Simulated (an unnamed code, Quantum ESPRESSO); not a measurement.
# AlN (F-43m): what a setting does to the phonons, part 4 of 5

Which settings are enough for the phonons of AlN (F-43m)?

Quantum ESPRESSO 7.5; DFT LDA, scalar-relativistic, plane waves, PseudoDojo stringent norm-conserving pseudopotentials.

So far. Step 18 (Zone-centre response, cutoff 105 Ry): The highest optical mode without the LO-TO term lies at 669.5 cm⁻¹, +0.0 from the run before. Step 19 (The series together: ecutwfc): The optical modes lie up to 30.3 cm⁻¹ from the reference run of the series, and 0.04 cm⁻¹ in the run next to it. These are the frequencies of ph.x before the sum rule. The relaxed cell has a = 4.333 Å (conventional setting).

### Step 21. Zone-centre response, conv_thr 0.0001 Ry

A loose ground state leaves noise in the wavefunctions that the response inherits.

It starts from a fresh copy of the ground state of step 20.

ph.in reads:

```
phonons
 &inputph
    prefix='x',
    outdir='./tmp',
    fildyn='s.dyn',
    tr2_ph=1.0d-18,
    epsil=.true.,
 /
0.000000000000 0.000000000000 0.000000000000
```

Launch:

```bash
> OMP_NUM_THREADS=1 mpirun -n 2 ph.x -nk 2 -in ph.in > ph.out
```

Output:

```text
[banners, grids, parts of the stress and lines that vanish by symmetry left out]
[banner, memory and clock lines left out]
Program PHONON v.7.5

[...]
Exchange-correlation= PW
                           (   1   4   0   0   0   0   0)
[...]
kinetic-energy cut-off    =      84.0000  Ry
     charge density cut-off    =     336.0000  Ry
     convergence threshold     =      1.0E-18
[...]
Exchange-correlation= PW
                           (   1   4   0   0   0   0   0)
[...]
q = (   0.0000000   0.0000000   0.0000000 )
     25 Sym.Ops. (with q -> -q+G )
     G cutoff =  285.3154  (  14211 G-vectors)     FFT grid: ( 36, 36, 36)
     number of k points=    29
[...]
Mode symmetry, T_d (-43m)  point group:
[...]
Dielectric constant
[...]
End of electric fields calculation
          Dielectric constant in cartesian axis
          (       4.532774168       0.000000000      -0.000000000 )
[...]
Ey  (        0.00000        2.52427        0.00000 )
      Ez  (        0.00000        0.00000        2.52427 )
           atom    2  N     Mean Z*:       -2.55372
      Ex  (       -2.55372        0.00000       -0.00000 )
      Ey  (        0.00000       -2.55372        0.00000 )
      Ez  (       -0.00000        0.00000       -2.55372 )
          Effective charges Sum: Mean:       -0.02946
[...]
Effective charges (d Force / dE) in cartesian axis with asr applied:
           atom    1  Al    Mean Z*:        2.53900
[...]
atom    2  N     Mean Z*:       -2.53900
[...]
q = (    0.000000000   0.000000000   0.000000000 )
[...]
freq (    1) =      -3.228966 [THz] =    -107.706698 [cm-1]
     freq (    2) =      -3.228966 [THz] =    -107.706698 [cm-1]
     freq (    3) =      -3.228966 [THz] =    -107.706698 [cm-1]
     freq (    4) =      19.605403 [THz] =     653.965857 [cm-1]
     freq (    5) =      19.605403 [THz] =     653.965857 [cm-1]
     freq (    6) =      19.605403 [THz] =     653.965857 [cm-1]
[...]
Mode symmetry, T_d (-43m)  point group:
     freq (   1-   3) =       -107.7  [cm-1]   --> T_2  G_15 P_4   I+R
     freq (   4-   6) =        654.0  [cm-1]   --> T_2  G_15 P_4   I+R
```

### Step 22. Self-consistent run for the response, conv_thr 1e-06 Ry

scf.in reads:

```
 &control
    calculation='scf',
    prefix='x',
    outdir='./tmp',
    pseudo_dir='./pseudo',
    tprnfor=.true.,
    tstress=.true.,
 /
 &system
    ibrav=0,
    nat=2,
    ntyp=2,
    ecutwfc=84.0,
    occupations='fixed',
    nbnd=6,
 /
 &electrons
    conv_thr=1.0d-06,
    mixing_beta=0.7,
    electron_maxstep=100,
 /
ATOMIC_SPECIES
 Al     26.9815  Al.upf
 N      14.0070  N.upf
CELL_PARAMETERS angstrom
    -2.166501375    0.000000000    2.166501375
     0.000000000    2.166501375    2.166501375
    -2.166501375    2.166501375    0.000000000
ATOMIC_POSITIONS crystal
 Al     0.000000000   0.000000000   0.000000000
 N      0.750000000   0.750000000   0.750000000
K_POINTS automatic
 8 8 8 0 0 0
```

Launch:

```bash
> OMP_NUM_THREADS=1 mpirun -n 2 pw.x -nk 2 -in scf.in > scf.out
```

Output:

```text
[banners, grids, parts of the stress and lines that vanish by symmetry left out]
[banner, memory and clock lines left out]
Program PWSCF v.7.5

[...]
kinetic-energy cutoff     =      84.0000  Ry
     charge density cutoff     =     336.0000  Ry
     scf convergence threshold =      1.0E-06
[...]
Exchange-correlation= SLA  PW   NOGX NOGC
                           (   1   4   0   0   0   0   0)
[...]
24 Sym. Ops. (no inversion) found
[...]
number of k points=    29
[...]
End of self-consistent calculation
[...]
highest occupied, lowest unoccupied level (ev):     6.8970   10.1686
!    total energy              =     -25.68419861 Ry
[...]
convergence has been achieved in   9 iterations
[...]
atom    1 type  1   force =     0.00000000    0.00000000   -0.00000000
     atom    2 type  2   force =     0.00000000    0.00000000    0.00000000
     Total force =     0.000000     Total SCF correction =     0.000000
[...]
total   stress  (Ry/bohr**3)                   (kbar)     P=        0.14
[...]
XML data file, charge density, pseudopotentials, collected wavefunctions
```

### Step 23. Linear response at Γ, conv_thr 1e-06 Ry

It starts from a fresh copy of the ground state of step 22.

ph.in is that of step 21.

Launch:

```bash
> OMP_NUM_THREADS=1 mpirun -n 2 ph.x -nk 2 -in ph.in > ph.out
```

Output:

```text
[banners, grids, parts of the stress and lines that vanish by symmetry left out]
[banner, memory and clock lines left out]
Program PHONON v.7.5

[...]
Exchange-correlation= PW
                           (   1   4   0   0   0   0   0)
[...]
kinetic-energy cut-off    =      84.0000  Ry
     charge density cut-off    =     336.0000  Ry
     convergence threshold     =      1.0E-18
[...]
Exchange-correlation= PW
                           (   1   4   0   0   0   0   0)
[...]
q = (   0.0000000   0.0000000   0.0000000 )
     25 Sym.Ops. (with q -> -q+G )
     G cutoff =  285.3154  (  14211 G-vectors)     FFT grid: ( 36, 36, 36)
     number of k points=    29
[...]
Mode symmetry, T_d (-43m)  point group:
[...]
Dielectric constant
[...]
End of electric fields calculation
          Dielectric constant in cartesian axis
          (       4.498930894       0.000000000      -0.000000000 )
[...]
Ey  (        0.00000        2.52846       -0.00000 )
      Ez  (       -0.00000       -0.00000        2.52846 )
           atom    2  N     Mean Z*:       -2.53054
      Ex  (       -2.53054        0.00000       -0.00000 )
      Ey  (        0.00000       -2.53054        0.00000 )
      Ez  (       -0.00000        0.00000       -2.53054 )
          Effective charges Sum: Mean:       -0.00207
[...]
Effective charges (d Force / dE) in cartesian axis with asr applied:
           atom    1  Al    Mean Z*:        2.52950
[...]
atom    2  N     Mean Z*:       -2.52950
[...]
q = (    0.000000000   0.000000000   0.000000000 )
[...]
freq (    1) =      -0.334121 [THz] =     -11.145066 [cm-1]
     freq (    2) =      -0.334121 [THz] =     -11.145066 [cm-1]
     freq (    3) =      -0.334121 [THz] =     -11.145066 [cm-1]
     freq (    4) =      20.065428 [THz] =     669.310629 [cm-1]
     freq (    5) =      20.065428 [THz] =     669.310629 [cm-1]
     freq (    6) =      20.065428 [THz] =     669.310629 [cm-1]
[...]
Mode symmetry, T_d (-43m)  point group:
     freq (   1-   3) =        -11.1  [cm-1]   --> T_2  G_15 P_4   I+R
     freq (   4-   6) =        669.3  [cm-1]   --> T_2  G_15 P_4   I+R
```

### Step 24. Ground state, conv_thr 1e-08 Ry

Changes to scf.in since step 22:

```diff
@@ -17,3 +17,3 @@
  &electrons
-    conv_thr=1.0d-06,
+    conv_thr=1.0d-08,
     mixing_beta=0.7,
```

Launch:

```bash
> OMP_NUM_THREADS=1 mpirun -n 2 pw.x -nk 2 -in scf.in > scf.out
```

Output:

```text
[banners, grids, parts of the stress and lines that vanish by symmetry left out]
[banner, memory and clock lines left out]
Program PWSCF v.7.5

[...]
kinetic-energy cutoff     =      84.0000  Ry
     charge density cutoff     =     336.0000  Ry
     scf convergence threshold =      1.0E-08
[...]
Exchange-correlation= SLA  PW   NOGX NOGC
                           (   1   4   0   0   0   0   0)
[...]
24 Sym. Ops. (no inversion) found
[...]
number of k points=    29
[...]
End of self-consistent calculation
[...]
highest occupied, lowest unoccupied level (ev):     6.8983   10.1686
!    total energy              =     -25.68419865 Ry
[...]
convergence has been achieved in  11 iterations
[...]
atom    1 type  1   force =     0.00000000    0.00000000    0.00000000
     atom    2 type  2   force =     0.00000000   -0.00000000    0.00000000
     Total force =     0.000000     Total SCF correction =     0.000000
[...]
total   stress  (Ry/bohr**3)                   (kbar)     P=        0.03
[...]
XML data file, charge density, pseudopotentials, collected wavefunctions
```

### Step 25. Linear response at Γ, conv_thr 1e-08 Ry

It starts from a fresh copy of the ground state of step 24.

ph.in is that of step 23.

Launch:

```bash
> OMP_NUM_THREADS=1 mpirun -n 2 ph.x -nk 2 -in ph.in > ph.out
```

Output:

```text
[banners, grids, parts of the stress and lines that vanish by symmetry left out]
[banner, memory and clock lines left out]
Program PHONON v.7.5

[...]
Exchange-correlation= PW
                           (   1   4   0   0   0   0   0)
[...]
kinetic-energy cut-off    =      84.0000  Ry
     charge density cut-off    =     336.0000  Ry
     convergence threshold     =      1.0E-18
[...]
Exchange-correlation= PW
                           (   1   4   0   0   0   0   0)
[...]
q = (   0.0000000   0.0000000   0.0000000 )
     25 Sym.Ops. (with q -> -q+G )
     G cutoff =  285.3154  (  14211 G-vectors)     FFT grid: ( 36, 36, 36)
     number of k points=    29
[...]
Mode symmetry, T_d (-43m)  point group:
[...]
Dielectric constant
[...]
End of electric fields calculation
          Dielectric constant in cartesian axis
          (       4.500387166       0.000000000      -0.000000000 )
[...]
Ey  (       -0.00000        2.52833        0.00000 )
      Ez  (       -0.00000        0.00000        2.52833 )
           atom    2  N     Mean Z*:       -2.53169
      Ex  (       -2.53169        0.00000        0.00000 )
      Ey  (        0.00000       -2.53169        0.00000 )
      Ez  (        0.00000        0.00000       -2.53169 )
          Effective charges Sum: Mean:       -0.00336
[...]
Effective charges (d Force / dE) in cartesian axis with asr applied:
           atom    1  Al    Mean Z*:        2.53001
[...]
atom    2  N     Mean Z*:       -2.53001
[...]
q = (    0.000000000   0.000000000   0.000000000 )
[...]
freq (    1) =      -0.441825 [THz] =     -14.737687 [cm-1]
     freq (    2) =      -0.441825 [THz] =     -14.737687 [cm-1]
     freq (    3) =      -0.441825 [THz] =     -14.737687 [cm-1]
     freq (    4) =      20.061734 [THz] =     669.187410 [cm-1]
     freq (    5) =      20.061734 [THz] =     669.187410 [cm-1]
     freq (    6) =      20.061734 [THz] =     669.187410 [cm-1]
[...]
Mode symmetry, T_d (-43m)  point group:
     freq (   1-   3) =        -14.7  [cm-1]   --> T_2  G_15 P_4   I+R
     freq (   4-   6) =        669.2  [cm-1]   --> T_2  G_15 P_4   I+R
```

### Step 26. Ground state, conv_thr 1e-10 Ry

Changes to scf.in since step 24:

```diff
@@ -17,3 +17,3 @@
  &electrons
-    conv_thr=1.0d-08,
+    conv_thr=1.0d-10,
     mixing_beta=0.7,
```

Launch:

```bash
> OMP_NUM_THREADS=1 mpirun -n 2 pw.x -nk 2 -in scf.in > scf.out
```

Output:

```text
[banners, grids, parts of the stress and lines that vanish by symmetry left out]
[banner, memory and clock lines left out]
Program PWSCF v.7.5

[...]
kinetic-energy cutoff     =      84.0000  Ry
     charge density cutoff     =     336.0000  Ry
     scf convergence threshold =      1.0E-10
[...]
Exchange-correlation= SLA  PW   NOGX NOGC
                           (   1   4   0   0   0   0   0)
[...]
24 Sym. Ops. (no inversion) found
[...]
number of k points=    29
[...]
End of self-consistent calculation
[...]
highest occupied, lowest unoccupied level (ev):     6.8980   10.1686
!    total energy              =     -25.68419865 Ry
[...]
convergence has been achieved in  14 iterations
[...]
atom    1 type  1   force =    -0.00000000    0.00000000   -0.00000000
     atom    2 type  2   force =    -0.00000000   -0.00000000    0.00000000
     Total force =     0.000000     Total SCF correction =     0.000000
[...]
total   stress  (Ry/bohr**3)                   (kbar)     P=        0.13
[...]
XML data file, charge density, pseudopotentials, collected wavefunctions
```

### Step 27. Zone-centre response, conv_thr 1e-10 Ry

It starts from a fresh copy of the ground state of step 26.

ph.in is that of step 25.

Launch:

```bash
> OMP_NUM_THREADS=1 mpirun -n 2 ph.x -nk 2 -in ph.in > ph.out
```

Output:

```text
[banners, grids, parts of the stress and lines that vanish by symmetry left out]
[banner, memory and clock lines left out]
Program PHONON v.7.5

[...]
Exchange-correlation= PW
                           (   1   4   0   0   0   0   0)
[...]
kinetic-energy cut-off    =      84.0000  Ry
     charge density cut-off    =     336.0000  Ry
     convergence threshold     =      1.0E-18
[...]
Exchange-correlation= PW
                           (   1   4   0   0   0   0   0)
[...]
q = (   0.0000000   0.0000000   0.0000000 )
     25 Sym.Ops. (with q -> -q+G )
     G cutoff =  285.3154  (  14211 G-vectors)     FFT grid: ( 36, 36, 36)
     number of k points=    29
[...]
Mode symmetry, T_d (-43m)  point group:
[...]
Dielectric constant
[...]
End of electric fields calculation
          Dielectric constant in cartesian axis
          (       4.499980029      -0.000000000      -0.000000000 )
[...]
Ey  (       -0.00000        2.52838        0.00000 )
      Ez  (       -0.00000        0.00000        2.52838 )
           atom    2  N     Mean Z*:       -2.53144
      Ex  (       -2.53144       -0.00000       -0.00000 )
      Ey  (       -0.00000       -2.53144        0.00000 )
      Ez  (       -0.00000        0.00000       -2.53144 )
          Effective charges Sum: Mean:       -0.00306
[...]
Effective charges (d Force / dE) in cartesian axis with asr applied:
           atom    1  Al    Mean Z*:        2.52991
[...]
atom    2  N     Mean Z*:       -2.52991
[...]
q = (    0.000000000   0.000000000   0.000000000 )
[...]
freq (    1) =       0.105947 [THz] =       3.534015 [cm-1]
     freq (    2) =       0.105947 [THz] =       3.534015 [cm-1]
     freq (    3) =       0.105947 [THz] =       3.534015 [cm-1]
     freq (    4) =      20.071634 [THz] =     669.517652 [cm-1]
     freq (    5) =      20.071634 [THz] =     669.517652 [cm-1]
     freq (    6) =      20.071634 [THz] =     669.517652 [cm-1]
[...]
Mode symmetry, T_d (-43m)  point group:
     freq (   1-   3) =          3.5  [cm-1]   --> T_2  G_15 P_4   I+R
     freq (   4-   6) =        669.5  [cm-1]   --> T_2  G_15 P_4   I+R
```

Hardware: 2 MPI ranks.

The highest optical mode without the LO-TO term lies at 669.5 cm⁻¹, +0.3 from the run before; 21 response iterations.

### Step 28. Self-consistent run for the response, conv_thr 1e-12 Ry

Changes to scf.in since step 26:

```diff
@@ -17,3 +17,3 @@
  &electrons
-    conv_thr=1.0d-10,
+    conv_thr=1.0d-12,
     mixing_beta=0.7,
```

Launch:

```bash
> OMP_NUM_THREADS=1 mpirun -n 2 pw.x -nk 2 -in scf.in > scf.out
```

Output:

```text
[banners, grids, parts of the stress and lines that vanish by symmetry left out]
[banner, memory and clock lines left out]
Program PWSCF v.7.5

[...]
kinetic-energy cutoff     =      84.0000  Ry
     charge density cutoff     =     336.0000  Ry
     scf convergence threshold =      1.0E-12
[...]
Exchange-correlation= SLA  PW   NOGX NOGC
                           (   1   4   0   0   0   0   0)
[...]
24 Sym. Ops. (no inversion) found
[...]
number of k points=    29
[...]
End of self-consistent calculation
[...]
highest occupied, lowest unoccupied level (ev):     6.8981   10.1686
!    total energy              =     -25.68419865 Ry
[...]
convergence has been achieved in  19 iterations
[...]
atom    1 type  1   force =     0.00000000   -0.00000000   -0.00000000
     atom    2 type  2   force =    -0.00000000    0.00000000   -0.00000000
     Total force =     0.000000     Total SCF correction =     0.000000
[...]
total   stress  (Ry/bohr**3)                   (kbar)     P=        0.12
[...]
XML data file, charge density, pseudopotentials, collected wavefunctions
```

### Step 29. Zone-centre response, conv_thr 1e-12 Ry

It starts from a fresh copy of the ground state of step 28.

ph.in is that of step 27.

Launch:

```bash
> OMP_NUM_THREADS=1 mpirun -n 2 ph.x -nk 2 -in ph.in > ph.out
```

Output:

```text
[banners, grids, parts of the stress and lines that vanish by symmetry left out]
[banner, memory and clock lines left out]
Program PHONON v.7.5

[...]
Exchange-correlation= PW
                           (   1   4   0   0   0   0   0)
[...]
kinetic-energy cut-off    =      84.0000  Ry
     charge density cut-off    =     336.0000  Ry
     convergence threshold     =      1.0E-18
[...]
Exchange-correlation= PW
                           (   1   4   0   0   0   0   0)
[...]
q = (   0.0000000   0.0000000   0.0000000 )
     25 Sym.Ops. (with q -> -q+G )
     G cutoff =  285.3154  (  14211 G-vectors)     FFT grid: ( 36, 36, 36)
     number of k points=    29
[...]
Mode symmetry, T_d (-43m)  point group:
[...]
Dielectric constant
[...]
End of electric fields calculation
          Dielectric constant in cartesian axis
          (       4.500017197      -0.000000000      -0.000000000 )
[...]
Ey  (       -0.00000        2.52838       -0.00000 )
      Ez  (       -0.00000        0.00000        2.52838 )
           atom    2  N     Mean Z*:       -2.53146
      Ex  (       -2.53146       -0.00000        0.00000 )
      Ey  (       -0.00000       -2.53146       -0.00000 )
      Ez  (       -0.00000       -0.00000       -2.53146 )
          Effective charges Sum: Mean:       -0.00308
[...]
Effective charges (d Force / dE) in cartesian axis with asr applied:
           atom    1  Al    Mean Z*:        2.52992
[...]
atom    2  N     Mean Z*:       -2.52992
[...]
q = (    0.000000000   0.000000000   0.000000000 )
[...]
freq (    1) =       0.034473 [THz] =       1.149903 [cm-1]
     freq (    2) =       0.034473 [THz] =       1.149903 [cm-1]
     freq (    3) =       0.034473 [THz] =       1.149903 [cm-1]
     freq (    4) =      20.071159 [THz] =     669.501793 [cm-1]
     freq (    5) =      20.071159 [THz] =     669.501793 [cm-1]
     freq (    6) =      20.071159 [THz] =     669.501793 [cm-1]
[...]
Mode symmetry, T_d (-43m)  point group:
     freq (   1-   3) =          1.1  [cm-1]   --> T_2  G_15 P_4   I+R
     freq (   4-   6) =        669.5  [cm-1]   --> T_2  G_15 P_4   I+R
```

Hardware: 2 MPI ranks.

The highest optical mode without the LO-TO term lies at 669.5 cm⁻¹, -0.0 from the run before; 21 response iterations.

### Step 30. The series together: conv_thr

No sum rule. Series, by row:

| conv_thr (Ry) | mode 1 (cm⁻¹) | mode 2 (cm⁻¹) | mode 3 (cm⁻¹) | mode 4 (cm⁻¹) | mode 5 (cm⁻¹) | mode 6 (cm⁻¹) | mean ε∞ | pressure (GPa) |
| --- | --- | --- | --- | --- | --- | --- | --- | --- |
| 1.00e-4 | -107.7 | -107.7 | -107.7 | 654 | 654 | 654 | 4.533 | -0.56 |
| 1.00e-6 | -11.15 | -11.15 | -11.15 | 669.3 | 669.3 | 669.3 | 4.499 | 0.01 |
| 1.00e-8 | -14.74 | -14.74 | -14.74 | 669.2 | 669.2 | 669.2 | 4.5 | 0 |
| 1.00e-10 | 3.53 | 3.53 | 3.53 | 669.5 | 669.5 | 669.5 | 4.5 | 0.01 |
| 1.00e-12 | 1.15 | 1.15 | 1.15 | 669.5 | 669.5 | 669.5 | 4.5 | 0.01 |

Shifts of the modes along the series. Table of frequency less that of the tightest run, optical mode 1 by log10 conv_thr:

| log10 conv_thr | frequency less that of the tightest run, optical mode 1 (cm⁻¹) |
| --- | --- |
| -12.00 | 0 |
| -10.00 | 0.02 |
| -8.00 | -0.31 |
| -6.00 | -0.19 |
| -4.00 | -15.5 |

The optical modes lie up to 15.5 cm⁻¹ from the reference run of the series, and 0.02 cm⁻¹ in the run next to it. These are the frequencies of ph.x before the sum rule.

(Part 4 of 5 ends here.)

[Host names and launcher messages were left out of these logs when they were recorded.]

[Logs are printed without paths, hosts, clocks, repeated set-up lines and the standing remarks that a program may print on its own settings, such as how far it seeks lower states.]

[Hosts, paths, dates, database ids (printed as entryN), source tags and the programs' standing remarks are cut or masked in the printed files.]
